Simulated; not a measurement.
# V_C-Sb_C (0) in a 128-atom cell of C (Fd-3m), part 2 of 2

Wanted: the geometry of V_C-Sb_C at charge 0 in C (Fd-3m), and the states that it brings. We take a cell of 128 host atoms with 1 site emptied and Sb put on another atom's site.

Plane-wave PAW DFT, PBEsol; relaxation and single points of a defect supercell.

So far: Starting point; Relaxing the atoms, PBEsol.

## (3) Levels and charges at this geometry

Level of this step: plane-wave PAW DFT, PBEsol; single point of a neutral defect supercell on the structure relaxed with PBEsol; PAW set soft_1.

The relaxed structure is kept and the sampling changed to a 2×2×2 shifted mesh. This run also reports how far each state near the gap is spread, and the spin density at the nuclei.

The sampling is now a 2×2×2 shifted mesh.

File q0_M1.point/input.yaml:

```yaml
crystal:
  checkpoint: "../q0_M1.relax.run"
  host: checkpoint
basis:
  ecutwfc: 420
  xc_grid: 2
hamiltonian:
  xc: pbesol
  pseudopotentials: { kind: paw, paw: { folder: soft_1 }, xc_functional: pbe }
kpoints:
  mp_grid: { grid: [2, 2, 2], shift: [0.5, 0.5, 0.5] }
magnetization:
  spin_polarized: true
  initial_magnetization: 1
  spin_locking: { lock_magnetization: hard }
scf:
  occupations: { method: fermi_dirac, width: 0.01 }
  max_iter: 80
output:
  forces: true
  eigenvalues: true
  charged_corrections:
    epsilon: 5.87
    static_epsilon: 5.87
    defect_position: [0.40625, 0.53125, 0.53125]
  eigenstates: { localisation: true }
  populations: true
  efg: {}
checkpoint:
  read: "../q0_M1.relax.run"
  write: "../q0_M1.point.run"
  compress: false
  write_wavefunctions: false
  write_every: 100000
```

Run with:

```console
$ dft run input.yaml --threads 4 --pin off --max-ram 15073MiB --backend cpu --events-out ev --progress --plain --runs-dir out
```

Numbers of over 12 decimals in the logs are rounded to 6 here.

The log of the run:

```text
[...]
Warning: at least one further symmetry operation maps every atom of the structure, as the run holds it, onto an atom to within 2.11e-5 (fractional), and is not used: no operation is sought that the atoms, as the run holds them, miss by more than 2.00e-5, [...]
crystal.checkpoint: the structure is that of <dir>, a `relax` run, at its step 9: its result, under pbesol at a charge of 0 e; 127 atoms read, 0 with a starting moment; crystal.structure_sha256 for this input is
Sb: output.efg is read without spin–orbit coupling, which moves field gradients at and beside such atoms by some per cent and up to a factor of two; PAW files take it under magnetization.noncollinear and magnetization.spin_orbit
[...]
Crystal: 127 atoms, lattice volume = 718.100 Å³
Basis set: ecut = 420 eV, 14163 PW (Γ), exchange–correlation on 144×144×144 points (8 copies of the dense FFT grid, shifted against one another)
Bands: 387, of which v1, the nominal top of the filled ones, is band 260 counted from 1 (259 counted from 0)
Symmetry: 1 space group operations
[...]
k-points: 4 of 8 (time reversal used)
[...]
Stability of the state it starts from, as read at its close in the collinear treatment: not read negative (Ritz values of 1 − χ₀K, real part plus size of imaginary part, from 1.1 to 1.7, by its mixing steps under no symmetry); [...]
Starting moments: Σ|m| = 1 μB on 127 of 127 sites; this step starts from the density that it was given
[...]
iter 1 solved again at ethr=6.86e-5 eV; its pass at ethr=3.10e-3 eV (dr2=3.56e-1 eV) is discarded
[...]
SCF iter  10: F=-37478.094723 eV  HF=-37478.094723 eV  |F-HF|=2.18e-10  |Δ(HF+E_count)|=   2.11e-9  Δρ=1.29e-7 (↑9.62e-8 ↓1.29e-7)  dr2=3.17e-10  dr2_m=1.17e-11  M=1.000 μB ∫|m|=1.072 μB  ethr=4.90e-12  ⟨swp⟩=3.4  Hψ=5774  notcnv=0
SCF 1 converged in 10 iterations: F = -37478.094723 eV  dr2 = 3.17e-10
[...]
SCF converged after 10 iterations
[...]
Magnetization: 1.0000 μB (260.0000 up, 259.0000 down)
Absolute magnetization: 1.0811 μB (∫|ρ↑−ρ↓|, with the PAW one-centre terms)
[...]
Per-site moments (μB) at R_I (Å): [(0.000371732, 0.634165), (0.000258577, 0.634127), (0.000502921, 0.633445), [... 124 left out ...]
Free energy (F): -37478.094723 eV
[...]
Internal energy: -37478.094092 eV  (E = F + TS)
E sigma→0 (E₀):  -37478.094407 eV
Entropy (-TS):   -0.000631 eV (-0.005 meV/atom)
Fermi energy:    14.705448 (↑ 16.337910, ↓ 14.615841) eV
[...]
--- Forces (eV/Å), atoms counted from 1 ---
  atom   1  C      0.03521177     0.04118665     0.04146634
  atom   2  C     -0.03196521    -0.03651324    -0.03635556
  [... 45 atoms left out ...]
  atom  48  C      0.16297014    -0.03869011    -0.04450923
  [... 4 atoms left out ...]
  atom  53  C     -0.07448316    -0.08628931    -0.08625307
  atom  54  Sb     0.00108986     0.00583417     0.00165077
  atom  55  C     -0.29302727    -0.08873108    -0.01574983
  [... 5 atoms left out ...]
  atom  61  C     -0.29163307    -0.01745038    -0.08902783
  [... 16 atoms left out ...]
  atom  78  C      0.29057197     0.02001747     0.09034767
  atom  79  C     -0.16029073     0.04502689     0.04015839
  [... 4 atoms left out ...]
  atom  84  C      0.29156130     0.09104727     0.01851333
  atom  85  C      0.07274271     0.08839908     0.08685182
  [... 4 atoms left out ...]
  atom  90  C     -0.16158674     0.03918475     0.04588768
  [... 37 atoms left out ...]
  max |Σ_I F_I| component: 9.79e-7 eV/Å
--- PAW observables at the nuclei: V_zz in 10²¹ V/m², potentials from the cell's mean, atoms counted from 1 ---
  [... 94 lines on atoms farther from the defect left out ...]
  atom  48  C  V_zz =    -0.323680   η = 0.6714   by run symmetry: allowed
            electrostatic potential = -419.590658 V   contact ρ = 860.034160 e/Å³   contact ρ_s (e/Å³): all electrons -0.019312, valence -0.012377
  [... 8 lines on atoms farther from the defect left out ...]
  atom  53  C  V_zz =    -2.240463   η = 0.0256   by run symmetry: allowed
[...]
atom  54  Sb V_zz =    -2.474738   η = 0.5185   by run symmetry: allowed
[...]
atom  55  C  V_zz =    -1.928016   η = 0.0335   by run symmetry: allowed
[...]
atom  61  C  V_zz =    -1.928779   η = 0.0337   by run symmetry: allowed
[...]
atom  78  C  V_zz =    -1.928623   η = 0.0335   by run symmetry: allowed
[...]
atom  79  C  V_zz =    -0.323767   η = 0.6739   by run symmetry: allowed
[...]
atom  84  C  V_zz =    -1.928127   η = 0.0335   by run symmetry: allowed
[...]
atom  85  C  V_zz =    -2.240354   η = 0.0260   by run symmetry: allowed
[...]
atom  90  C  V_zz =    -0.323585   η = 0.6731   by run symmetry: allowed
[...]
--- Band table (eV; the first three rows and the last of 8) ---
[...]
[... further k-points left out ...]
--- Löwdin populations: 127 sites ---
  site symbol       q [e]    m [muB]
     0      C      3.9872     0.0006
     1      C      3.9871     0.0004
  [... 45 atoms left out ...]
    47      C      3.9925     0.0028
  [... 4 atoms left out ...]
    52      C      4.2654     0.0902
    53     Sb     13.3528    -0.0293
    54      C      4.2477     0.1342
  [... 5 atoms left out ...]
    60      C      4.2477     0.1341
  [... 16 atoms left out ...]
    77      C      4.2477     0.1341
    78      C      3.9925     0.0028
  [... 4 atoms left out ...]
    83      C      4.2477     0.1342
    84      C      4.2654     0.0902
  [... 4 atoms left out ...]
    89      C      3.9925     0.0028
  [... 37 atoms left out ...]
  spilling = 0.003315 (of n_electrons = 519.000000)
```

Run time: 3.9 min. Hardware: 4 threads of Arm Neoverse V2, shared host; peak memory 5.6 GiB.

Reading the cycles: dr2 is the Hartree energy of the density residual (eV), the measure of convergence; HF is the Harris–Foulkes estimate of the energy, which meets the free energy F at convergence.

Under PBEsol at a 2×2×2 shifted mesh the largest force component on this structure is 0.29 eV/Å, so it isn't at rest in these settings.

From eigenstates.tsv, first k-point; energies on the run's zero. The participation number counts the atoms that a state is spread over, of 127; bands count from 0.

```tsv
spin	band	energy (eV)	occupation	participation	largest share on	share
down	253	12.562	1.00	99.7	Sb54	0.03
down	254	12.759	1.00	34.7	Sb54	0.08
down	255	12.955	1.00	105.8	C53	0.03
down	256	13.261	1.00	106.3	C78	0.02
down	257	13.426	1.00	119.8	C44	0.01
down	258	14.580	0.97	13.3	C53	0.18
down	259	14.989	0.00	14.6	C55	0.13
down	260	18.247	0.00	117.0	Sb54	0.02
down	261	18.269	0.00	117.1	Sb54	0.02
down	262	18.330	0.00	112.8	Sb54	0.02
down	263	18.361	0.00	121.9	C44	0.01
up	254	12.652	1.00	40.0	Sb54	0.07
up	255	12.927	1.00	108.0	C53	0.03
up	256	13.226	1.00	102.7	C55	0.02
up	257	13.416	1.00	119.5	C44	0.01
up	258	14.398	1.00	14.3	C53	0.17
up	259	14.759	1.00	16.0	C55	0.12
up	260	18.232	0.00	112.7	Sb54	0.03
up	261	18.256	0.00	115.4	Sb54	0.03
up	262	18.313	0.00	112.1	Sb54	0.03
up	263	18.351	0.00	122.1	C44	0.01
up	264	18.366	0.00	115.7	C21	0.01
```

Valence electrons by atom (Löwdin), nearest atoms first, with the excess over far atoms of the same element, which can also hold differences between inequivalent host sites (the log counts sites from 0):

```tsv
atom	distance from the centre (Å)	electrons	excess
Sb54	0.01	13.353	-
C85	2.06	4.265	0.278
C53	2.07	4.265	0.278
C78	2.07	4.248	0.260
C84	2.08	4.248	0.260
C55	2.08	4.248	0.260
C61	2.08	4.248	0.260
C79	2.68	3.993	0.005
```

The largest moments in the atoms' spheres: C84 0.06, C55 0.06, C78 0.06, C61 0.06, C85 0.04, C53 0.04 μB.

Contact couplings A = (2/3) μ0 ge μB gN μN ρs / (2S h), for each element's most abundant magnetic isotope:

```tsv
atom	isotope	distance from the centre (Å)	contact spin density (e/Å³)	A (MHz)
Sb54	121Sb	0.01	-2.03	-324.1
C78	13C	2.07	0.141	23.5
C84	13C	2.08	0.141	23.5
C55	13C	2.08	0.141	23.5
C61	13C	2.08	0.141	23.4
C85	13C	2.06	0.121	20.2
C53	13C	2.07	0.121	20.2
C117	13C	4.42	0.0282	4.7
C21	13C	4.43	0.0282	4.7
C82	13C	4.08	0.0276	4.6
```

From the caveats of place-levels on the PBEsol run of this state at a 2×2×2 shifted mesh, each cut to its opening words:

- charge 0 (1 μB): its moments are held at its close (magnetization.spin_locking), by a field of 0.072 eV a Bohr magneton, and its energy and levels are of the state that this [...]

## (4) What came out

* charge: 0
* total moment: 1.00 μB, locked in the input
* energy gained in the first finished relaxation of this state as set up: 26.58 eV, from the randomly displaced start
* largest displacement from the ideal sites: 0.76 Å
* atoms nearest to the centre: Sb 0.01, C 2.06, C 2.07, C 2.07, C 2.08, C 2.08, C 2.08 Å
* states at the filling edge: highest filled above lowest empty

In words: At charge 0 the cell relaxes by 26.58 eV from its start (a figure that depends in part on that start) in its first finished relaxation; after the last one (PBEsol) atoms stand up to 0.76 Å from the ideal sites. place-levels (PBEsol) holds charge 0 at 1 μB, and puts (+1/0) at 0.34 eV and (0/−1) at 1.39 eV above the valence top, with a gap of 4.02 eV. The energy fell by 26.578 eV from the randomly displaced start; against the sites as typed, Sb54 ends farthest off, by 0.76 Å, once the mean shift is taken out. Under PBEsol at a 2×2×2 shifted mesh, the highest filled level lies above the lowest empty one, over k-points or spin channels, under a smearing of 0.01 eV. What this leaves open: PBEsol makes the gap too small and tends to spread out bound carriers; spin–orbit coupling, which can matter with heavy atoms, is left out; force components of up to 0.29 eV/Å remain in a run at the final settings.

[Logs are printed without paths, hosts, clocks, repeated set-up lines and the standing remarks that a program may print on its own settings, such as how far it seeks lower states.]

[Hosts, paths, dates, database ids (printed as entryN), source tags and the programs' standing remarks are cut or masked in the printed files.]

[A defect's name tells the site on which it was built; relaxed atoms can leave that site.]

[For some hosts the program warned that the k-mesh of the response run may be too coarse for force constants and the static dielectric constant; such warnings are not shown here.]
